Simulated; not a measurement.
**HgTe (Coloradoite, F-43m): phonons and vibrational spectra**

How does HgTe (Coloradoite, F-43m) vibrate, and is this structure a minimum?

Main program and level: unnamed code; DFT PBEsol, scalar-relativistic, plane waves, PAW.

The database entry behind the starting cell differs from later determinations by our own check (about 0.5 % short), so it need not match the best structure at ambient conditions.

**1. Set-up**

It takes space group F-43m (No. 216, cubic). Conventional cell: a = 6.429 Å, b = 6.429 Å, c = 6.429 Å, α = 90.00°, β = 90.00°, γ = 90.00°. Hg has 4 Te at 2.78 Å nearest. Nearest to Te lie 4 Hg at 2.78 Å. Farther neighbours and most contacts between anions are not listed.

**2. Bringing the structure to rest**

The cell and atoms are relaxed, since residual forces and stress would shift the frequencies.

File input.yaml:

```yaml
crystal:
  lattice:
    - [0.0, 3.2145, 3.2145]
    - [3.2145, 0.0, 3.2145]
    - [3.2145, 3.2145, 0.0]
  atoms:
    - { symbol: Hg, position: [0.0, 0.0, 0.0] }
    - { symbol: Te, position: [0.25, 0.25, 0.25] }
kpoints:
  mp_grid: { grid: [14, 14, 14] }
hamiltonian:
  xc: pbesol
scf:
  occupations: { method: gaussian, width: 0.1 }
output:
  forces: true
  stress: true
  eigenvalues: true
  write_density: true
  write_potential: true
  elf: true
  volumetric_format: npy
relax:
  adjacent_minimum: "off"
  f_tol: 0.005
  max_steps: 80
  cell: { stress_tol: 0.05 }
```

Command:

```console
dft run input.yaml --threads 4 --pin off --max-ram 8192MiB --backend cpu --events-out ev --progress --plain --runs-dir out
```

Numbers of over 12 decimals in the logs are rounded to 6 here.

The program printed:

```text
Engine: dft, x86_64-unknown-linux-gnu
Pseudopotentials: kind: paw
Pseudopotential: Hg, paw, valence charge 20, recommended cutoff 420 eV (normal), Hg.paw
Pseudopotential: Te, paw, valence charge 16, recommended cutoff 420 eV (normal), Te.paw
Functional definition: PBEsol
  exchange = pbesol_x
  correlation = pbesol_c
Crystal: 2 atoms, lattice volume = 66.431 Å³
Basis set: ecut = 420 eV, 1291 PW (Γ), exchange–correlation on 64×64×64 points (8 copies of the dense FFT grid, shifted against one another)
Bands: 22, of which v1, the nominal top of the filled ones, is band 18 counted from 1 (17 counted from 0)
Symmetry: 24 space group operations
Space group: F-43m (ITA 216), of the structure as read, at distance tolerance 4.1e-5 Å
k-points: 104 of 2744 (time reversal used)
Non-local potential: Hg, projectors of the file, l = 0: 3, l = 1: 2, l = 2: 2, l = 3: 1
Non-local potential: Te, projectors of the file, l = 0: 2, l = 1: 2, l = 2: 2, l = 3: 2
PAW form: soft (Blöchl's): semilocal exchange-correlation on the pseudo side does not see the compensation charge
PAW frozen core: Hg, regenerated for the run's functional, and the local potential with it (the file was generated under x = pbe(κ = 0.804, μ = 0.219515), c = pbe(β = 0.066725))
PAW frozen core: Te, regenerated for the run's functional, and the local potential with it (the file was generated under x = pbe(κ = 0.804, μ = 0.219515), c = pbe(β = 0.066725))
PAW one-centre angular grid: Hg, 590 points (default); XC on 64 Gauss nodes
PAW one-centre angular grid: Te, 590 points (default); XC on 64 Gauss nodes
Initial density: superposition of atomic densities (neutral atoms: chi_scale 0, normalization atom), corrected by the library's trained network
Initial wavefunctions: pseudopotential atomic-orbital guess
Functional: x = pbesol(κ = 0.804, μ = 0.123457), c = pbesol(β = 0.046)
SCF iter   1: F=—  HF=-20569.804560 eV  |F-HF|=—  |Δ(HF+E_count)|=         —  Δρ=2.76e-3  dr2=7.90e-3  ethr=1.77e-3  ⟨swp⟩=5.9  Hψ=10736  notcnv=0
preconditioner: auto → none  [insulator: Δε(μ)=0.347 eV  Ē_g=10.613 eV  σ=0.100 eV  W_gap=0.85  n_scr=14 (ndim 8)  ℏωp=19.3 eV  f_vac=0.179  D(μ)=0.02/eV (n_scr^D=0)  ε∞_Penn≈4.3]
SCF iter   2: F=—  HF=-20569.802222 eV  |F-HF|=—  |Δ(HF+E_count)|=   2.34e-3  Δρ=8.44e-4  dr2=3.05e-4  ethr=2.20e-5  ⟨swp⟩=3.0  Hψ=4717  notcnv=0
SCF iter   3: F=—  HF=-20569.802430 eV  |F-HF|=—  |Δ(HF+E_count)|=   2.09e-4  Δρ=4.03e-4  dr2=6.59e-5  ethr=8.46e-7  ⟨swp⟩=2.1  Hψ=2953  notcnv=0
SCF iter   4: F=—  HF=-20569.802504 eV  |F-HF|=—  |Δ(HF+E_count)|=   7.38e-5  Δρ=1.63e-4  dr2=2.21e-5  ethr=1.83e-7  ⟨swp⟩=2.0  Hψ=3283  notcnv=0
SCF iter   5: F=—  HF=-20569.802501 eV  |F-HF|=—  |Δ(HF+E_count)|=   3.17e-6  Δρ=2.11e-5  dr2=1.81e-7  ethr=6.14e-8  ⟨swp⟩=2.0  Hψ=3121  notcnv=0
SCF iter   6: F=-20569.802501 eV  HF=-20569.802501 eV  |F-HF|=3.27e-11  |Δ(HF+E_count)|=   3.38e-7  Δρ=4.09e-6  dr2=9.08e-9  ethr=2.78e-10  ⟨swp⟩=11.8  Hψ=16894  notcnv=0
SCF 1 converged in 6 iterations: F = -20569.802501 eV  dr2 = 9.08e-9
  greatest PAW one-centre occupation: 1.000 electrons in one spin orbital (limit 2), on the Hg atom at site 0 (counted from 0), in its partial waves of l = 0
relax step   1: F+E_penalty+E_count = -20569.80250127 eV  Δ(F+E_penalty+E_count) = +0.000e0 eV  max|allowed force component| = 6.823e-17 eV/Å  Δτ_max = 0.0000 Å  P = +1.727 GPa  Ω = 66.431 Å³  (6 SCF iters, dr2 threshold 1.00e-7 eV, accepted)
Crystal: 2 atoms, lattice volume = 70.555 Å³
Basis set: ecut = 420 eV, 1411 PW (Γ), exchange–correlation on 64×64×64 points (8 copies of the dense FFT grid, shifted against one another)
Initial density: handed on by an earlier stage of this run
Initial wavefunctions: those handed on with the density
iter 1 solved again at ethr=9.80e-6 eV; its pass at ethr=3.10e-3 eV (dr2=3.53e-3 eV) is discarded
SCF iter   1: F=—  HF=-20569.811341 eV  |F-HF|=—  |Δ(HF+E_count)|=         —  Δρ=2.02e-3  dr2=4.06e-3  ethr=9.80e-6  ⟨swp⟩=2.0  Hψ=13612  notcnv=0
preconditioner: auto → none  [insulator: Δε(μ)=0.297 eV  Ē_g=10.373 eV  σ=0.100 eV  W_gap=0.87  n_scr=14 (ndim 8)  ℏωp=18.8 eV  f_vac=0.189  D(μ)=0.02/eV (n_scr^D=0)  ε∞_Penn≈4.3]
SCF iter   2: F=—  HF=-20569.810370 eV  |F-HF|=—  |Δ(HF+E_count)|=   9.71e-4  Δρ=9.20e-4  dr2=6.38e-4  ethr=9.80e-6  ⟨swp⟩=2.0  Hψ=3121  notcnv=0
SCF iter   3: F=—  HF=-20569.810195 eV  |F-HF|=—  |Δ(HF+E_count)|=   1.74e-4  Δρ=3.36e-4  dr2=5.42e-5  ethr=1.77e-6  ⟨swp⟩=2.0  Hψ=3121  notcnv=0
SCF iter   4: F=—  HF=-20569.810209 eV  |F-HF|=—  |Δ(HF+E_count)|=   1.37e-5  Δρ=3.11e-5  dr2=4.14e-7  ethr=1.50e-7  ⟨swp⟩=2.1  Hψ=3232  notcnv=0
SCF iter   5: F=-20569.810209 eV  HF=-20569.810209 eV  |F-HF|=1.32e-8  |Δ(HF+E_count)|=   5.22e-7  Δρ=6.72e-6  dr2=2.93e-8  ethr=5.56e-10  ⟨swp⟩=11.3  Hψ=17491  notcnv=0
SCF 2 converged in 5 iterations: F = -20569.810209 eV  dr2 = 2.93e-8
relax step   2: F+E_penalty+E_count = -20569.81020949 eV  Δ(F+E_penalty+E_count) = -7.708e-3 eV  max|allowed force component| = 3.469e-17 eV/Å  Δτ_max = 0.0000 Å  P = -0.904 GPa  Ω = 70.555 Å³  energy of the carried Pulay correction = -7.973e-4 eV  (5 SCF iters, dr2 threshold 2.00e-7 eV, accepted)
Crystal: 2 atoms, lattice volume = 69.081 Å³
Basis set: ecut = 420 eV, 1363 PW (Γ), exchange–correlation on 64×64×64 points (8 copies of the dense FFT grid, shifted against one another)
iter 1 solved again at ethr=1.23e-6 eV; its pass at ethr=3.10e-3 eV (dr2=4.43e-4 eV) is discarded
SCF iter   1: F=—  HF=-20569.815194 eV  |F-HF|=—  |Δ(HF+E_count)|=         —  Δρ=6.87e-4  dr2=4.46e-4  ethr=1.23e-6  ⟨swp⟩=2.9  Hψ=13470  notcnv=0
preconditioner: auto → none  [insulator: Δε(μ)=0.319 eV  Ē_g=10.423 eV  σ=0.100 eV  W_gap=0.87  n_scr=14 (ndim 8)  ℏωp=19.0 eV  f_vac=0.183  D(μ)=0.02/eV (n_scr^D=0)  ε∞_Penn≈4.3]
SCF iter   2: F=—  HF=-20569.815086 eV  |F-HF|=—  |Δ(HF+E_count)|=   1.08e-4  Δρ=3.06e-4  dr2=6.83e-5  ethr=1.23e-6  ⟨swp⟩=2.0  Hψ=3122  notcnv=0
SCF iter   3: F=—  HF=-20569.815067 eV  |F-HF|=—  |Δ(HF+E_count)|=   1.93e-5  Δρ=1.12e-4  dr2=5.75e-6  ethr=1.90e-7  ⟨swp⟩=2.0  Hψ=3141  notcnv=0
SCF iter   4: F=-20569.815068 eV  HF=-20569.815068 eV  |F-HF|=4.03e-8  |Δ(HF+E_count)|=   7.95e-7  Δρ=1.12e-5  dr2=4.97e-8  ethr=5.56e-10  ⟨swp⟩=8.9  Hψ=17606  notcnv=0
SCF 3 converged in 4 iterations: F = -20569.815068 eV  dr2 = 4.97e-8
relax step   3: F+E_penalty+E_count = -20569.81506800 eV  Δ(F+E_penalty+E_count) = -4.859e-3 eV  max|allowed force component| = 2.776e-17 eV/Å  Δτ_max = 0.0000 Å  P = -0.074 GPa  Ω = 69.081 Å³  energy of the carried Pulay correction = -5.180e-4 eV  (4 SCF iters, dr2 threshold 2.00e-7 eV, accepted)
[...]
relax step   4: F+E_penalty+E_count = -20569.81512049 eV  Δ(F+E_penalty+E_count) = -5.249e-5 eV  max|allowed force component| = 4.337e-17 eV/Å  Δτ_max = 0.0000 Å  P = +0.004 GPa  Ω = 68.954 Å³  energy of the carried Pulay correction = -4.935e-4 eV  (4 SCF iters, dr2 threshold 1.35e-8 eV, accepted)
Initial wavefunctions: pseudopotential atomic-orbital guess (no wavefunctions were taken with the density)
iter 1 solved again at ethr=1.11e-7 eV; its pass at ethr=3.10e-3 eV (dr2=4.01e-5 eV) is discarded
SCF iter   1: F=—  HF=-20569.814296 eV  |F-HF|=—  |Δ(HF+E_count)|=         —  Δρ=3.16e-4  dr2=2.13e-6  ethr=1.11e-7  ⟨swp⟩=4.0  Hψ=16916  notcnv=0
preconditioner: auto → none  [insulator: Δε(μ)=0.320 eV  Ē_g=10.445 eV  σ=0.100 eV  W_gap=0.87  n_scr=14 (ndim 8)  ℏωp=19.0 eV  f_vac=0.184  D(μ)=0.02/eV (n_scr^D=0)  ε∞_Penn≈4.3]
SCF iter   2: F=—  HF=-20569.815285 eV  |F-HF|=—  |Δ(HF+E_count)|=   9.88e-4  Δρ=1.57e-4  dr2=4.67e-7  ethr=5.92e-9  ⟨swp⟩=2.4  Hψ=3262  notcnv=0
SCF iter   3: F=—  HF=-20569.815572 eV  |F-HF|=—  |Δ(HF+E_count)|=   2.87e-4  Δρ=3.35e-5  dr2=4.90e-8  ethr=1.30e-9  ⟨swp⟩=2.1  Hψ=3751  notcnv=0
SCF iter   4: F=—  HF=-20569.815584 eV  |F-HF|=—  |Δ(HF+E_count)|=   1.21e-5  Δρ=7.45e-6  dr2=6.57e-9  ethr=1.36e-10  ⟨swp⟩=2.0  Hψ=3746  notcnv=0
SCF iter   5: F=—  HF=-20569.815584 eV  |F-HF|=—  |Δ(HF+E_count)|=   5.90e-7  Δρ=1.37e-6  dr2=1.02e-9  ethr=1.82e-11  ⟨swp⟩=2.0  Hψ=3226  notcnv=0
SCF iter   6: F=—  HF=-20569.815584 eV  |F-HF|=—  |Δ(HF+E_count)|=   7.93e-9  Δρ=2.39e-7  dr2=3.37e-11  ethr=2.84e-12  ⟨swp⟩=2.0  Hψ=3345  notcnv=0
SCF iter   7: F=-20569.815584 eV  HF=-20569.815584 eV  |F-HF|=1.09e-11  |Δ(HF+E_count)|=  1.93e-10  Δρ=3.07e-8  dr2=8.19e-13  ethr=1.00e-12  ⟨swp⟩=6.5  Hψ=10249  notcnv=0
SCF 5 converged in 7 iterations: F = -20569.815584 eV  dr2 = 8.19e-13
relax step   5: F+E_penalty+E_count = -20569.81558430 eV  Δ(F+E_penalty+E_count) = -4.638e-4 eV  max|allowed force component| = 4.539e-17 eV/Å  Δτ_max = 0.0000 Å  P = -0.001 GPa  Ω = 68.954 Å³  stress off target by 6.89e-4 GPa  SCF on the basis re-selected at this cell (its energy is not comparable with the rows above)  (7 SCF iters)
basis re-selected at this cell: Δ(F+E_penalty+E_count) = -4.638e-4 eV, ΔP = -0.004 GPa vs the last step (what re-selecting the basis moved, of the pressure what is left beyond the Pulay correction that the steps carried, after the strain that the cell walked since its last selection, with what the two solves' SCF thresholds leave and, on support functions, any second-order correction that the steps lacked; it is no m [...]
SCF converged after 7 iterations
Free energy (F): -20569.815584 eV
Harris-Foulkes:  -20569.815584 eV  (|F-HF|=1.09e-11)
Internal energy: -20569.815476 eV  (E = F + TS)
E sigma→0 (E₀):  -20569.815530 eV
Entropy (-TS):   -0.000108 eV (-0.054 meV/atom)
Fermi energy:    8.328189 eV
--- Per-component energies (eV) ---
  E_band       = -785.346195
  E_kinetic    = 784.156523
  E_local      = -4853.976663  (includes V_loc(G=0)·N_el)
  E_nonlocal   = -231.611948
  E_hartree    = 2352.417190
  E_xc         = -341.855812
  E_vxc        = -365.276635  (∫ρ·V_xc dr)
  E_paw        = -14385.277161  (= ΣΔE_a)
  E_vpaw       = -823.472608  (= ΣTr[D̂ρ^β])
  E_aug_tail   = 0.000716  (compensation charges beyond the density's cutoff)
  E_ewald      = -3894.371787
  E_core_change = 0.703466  (= ΣΔE_core)
  E_smearing   = -0.000108  (= −TS)
  E_closure    = 0.000000  (closes the sum)
  Σ components = -20569.815584   (vs F -20569.815584, Δ=0.00e0)
--- Forces (eV/Å), atoms counted from 1 ---
  atom   1  Hg    -0.00000000    -0.00000000    -0.00000000
  atom   2  Te     0.00000000     0.00000000     0.00000000
  max |Σ_I F_I| component: 6.19e-17 eV/Å
--- Stress (GPa, compression-positive) ---
       -0.000689       0.000000       0.000000
        0.000000      -0.000689       0.000000
        0.000000       0.000000      -0.000689
  P = ⅓ Tr σ = -0.0007 GPa (-0.007 kbar)
--- Band table (eV; the first three rows and the last of 104) ---
  k-point 0: bands = [... 14 lower, 1.5419, 7.4018, 8.2497, 8.2497, 8.2497, 12.4882, 12.4882, 12.4882]
  k-point 1: bands = [... 14 lower, 1.5411, 6.9436, 8.1910, 8.1910, 8.5695, 12.3920, 12.5685, 12.5685]
  k-point 2: bands = [... 14 lower, 1.5395, 6.1591, 8.0361, 8.0361, 8.9215, 12.3944, 12.7724, 12.7724]
  k-point 103: bands = [... 14 lower, 2.1163, 2.8321, 5.6860, 5.7804, 11.2203, 12.4915, 13.8219, 14.4582]
--- Relaxed structure (4 steps of the walk, 4 accepted, 1 SCFs on fresh bases) ---
  F+E_penalty+E_count = -20569.81558430 eV   max|allowed force component| = 4.539e-17 eV/Å   (the final SCF, on the basis selected at the relaxed cell)
  cell:  # Å, volume = 68.9537 Å³
    - [0, 3.254686, 3.254686]
    - [3.254686, 0, 3.254686]
    - [3.254686, 3.254686, 0]
  atoms:
    - { symbol: Hg, position: [0, 0, 0] }
    - { symbol: Te, position: [0.250000, 0.250000, 0.250000] }
```

Wall time 11 s (4 threads of AMD EPYC 9B14 (Zen 4), shared host); peak memory 0.56 GiB; 43 s of CPU time.

The steps of the relaxation:

```
step  energy less that of the first step (eV)  largest force component (eV/Å)  pressure (GPa)  volume (Å³)
   1                                   0.0000                          0.0000            1.73        66.43
   2                                  -0.0077                          0.0000           -0.90        70.55
   3                                  -0.0126                          0.0000           -0.07        69.08
   4                                  -0.0126                          0.0000            0.00        68.95
  5*                                  -0.0131                          0.0000            0.00        68.95
```

Relaxation steps marked * repeat the geometry before them on a plane-wave basis chosen anew for their cell, so energy and pressure can jump there.

The run keeps the 24 symmetry operations that it works with, so distortions that break them were not tested.

```csv
"conventional cell, symmetrised",before,after,change
a (Å),6.429,6.509,+1.3 %
b (Å),6.429,6.509,+1.3 %
c (Å),6.429,6.509,+1.3 %
volume (Å³/atom),33.22,34.48,+3.8 %
```

Final coordinates:

```xyz
2
Lattice="0.0000 3.2547 3.2547 3.2547 0.0000 3.2547 3.2547 3.2547 0.0000" Properties=species:S:1:pos:R:3 pbc="T T T"
Hg    0.0000    0.0000    0.0000
Te    1.6273    1.6273    1.6273
```

Numbers from this step:

```
pressure          : -6.89e-4 GPa
volume per atom   : 34.48 Å³
gap on the k-mesh : 0 eV
```

ELF in the ac plane of a cell with a along [110], b along [-110] and c along [001] of the cube at fractional y = 0.000, with atoms of Hg and Te within 0.2 Å of it. It is the smooth field of the valence electrons, not physical close to the nuclei.

Ten even steps from '_' (0.01) to '@' (0.69), each cell a mean:
```
%%##++--++##%%%%**====**%%%%##++--++##%%%%**====**%%
##**====##%%####%%**==++**##**====##%%####%%**==++**
++====####++====##%%++--==++====####++====##%%++--==
----++%%**::__..==####==------++%%**::__..==####==--
::--**%%**....__==##%%==::::--**%%**....__==##%%==::
__::**%%##==..::++##%%==..__::**%%##==..::++##%%==..
__..++%%%%##****##%%**--____..++%%%%##****##%%**--__
____::**%%%%%%%%%%##==..______::**%%%%%%%%%%##==..__
______::==**####++--..__________::==**####++--..____
________..::::::..________________..::::::..________
____________________________________________________
____________________________________________________
....____________________......____________________..
::::....____________..::::::::....____________..::::
==----::..________::----====----::..________::----==
**++==--::______..--==++++**++==--::______..--==++++
####++==::......::--++**######++==::......::--++**##
@@##**==--======----++##%%@@##**==--======----++##%%
```
Columns run along a (9.2 Å), rows up along c (6.5 Å), edges of the conventional cell, whose origin can differ from the input's. Atoms in or near the plane, at fractional coordinates: Hg at (0.50, 0.00), Hg at (0.00, 0.00), Te at (0.75, 0.75), Te at (0.25, 0.75).

Valence density in the ac plane of a cell with a along [110], b along [-110] and c along [001] of the cube at fractional y = 0.000, with atoms of Hg and Te within 0.2 Å of it. It is the smooth field of the valence electrons, not physical close to the nuclei.

Ten steps, logarithmic in the rise over the least value, from '_' (0 e/Å³) to '@' (15 e/Å³), each cell a mean:
```
@@%%++::..........::==##@@@@%%++::..........::==##@@
##**==::::------::::--++####**==::::------::::--++##
==--::::--++****==--::--====--::::--++****==--::--==
....::::==##@@%%**--::........::::==##@@%%**--::....
____..::++%%@@@@**--::..______..::++%%@@@@**--::..__
____..::==**%%##++::..________..::==**%%##++::..____
______..::==++==--::..__________..::==++==--::..____
________..::::::....______________..::::::....______
__________......____________________......__________
____________________________________________________
____________________________________________________
____________________________________________________
____________________________________________________
..______________________....______________________..
::::..______________....::::::..______________....::
++==::..____________::--++++==::..____________::--++
%%##==::__________..--**%%%%##==::__________..--**%%
@@%%**::..______..::==##@@@@%%**::..______..::==##@@
```
Columns run along a (9.2 Å), rows up along c (6.5 Å), edges of the conventional cell, whose origin can differ from the input's. Atoms in or near the plane, at fractional coordinates: Hg at (0.50, 0.00), Hg at (0.00, 0.00), Te at (0.75, 0.75), Te at (0.25, 0.75).

Electrostatic potential energy in the ac plane of a cell with a along [110], b along [-110] and c along [001] of the cube at fractional y = 0.000, with atoms of Hg and Te within 0.2 Å of it. With pseudopotentials it is smooth inside the atoms' cores, unlike the true potential.

Ten even steps from '0' (-37 eV) to '9' (24 eV), each cell a mean:
```
00367777775000036777777500
02566555676310256655567631
55665566467655566556646765
77764899657777776489965777
77764999747777776499974777
88764798557788876479855778
88775444567888877544456788
88877666777888887766677788
88887777778888888777777888
88888888888888888888888888
88888888888888888888888888
88888888888888888888888888
88888888888888888888888888
77788888888777778888888877
67778888887766777888888776
24677888877532467788887753
00477888775200047788877520
00267777774000026777777400
```
Columns run along a (9.2 Å; values clipped at the 3rd and 97th percentile), rows up along c (6.5 Å), edges of the conventional cell, whose origin can differ from the input's. Atoms in or near the plane, at fractional coordinates: Hg at (0.50, 0.00), Hg at (0.00, 0.00), Te at (0.75, 0.75), Te at (0.25, 0.75).

In this step the volume went from 33.22 to 34.48 Å³/atom.

(Part 1 of 2 ends here.)

[Logs are printed without paths, hosts, clocks, repeated set-up lines and the standing remarks that a program may print on its own settings, such as how far it seeks lower states.]

[Hosts, paths, dates, database ids (printed as entryN), source tags and the programs' standing remarks are cut or masked in the printed files.]
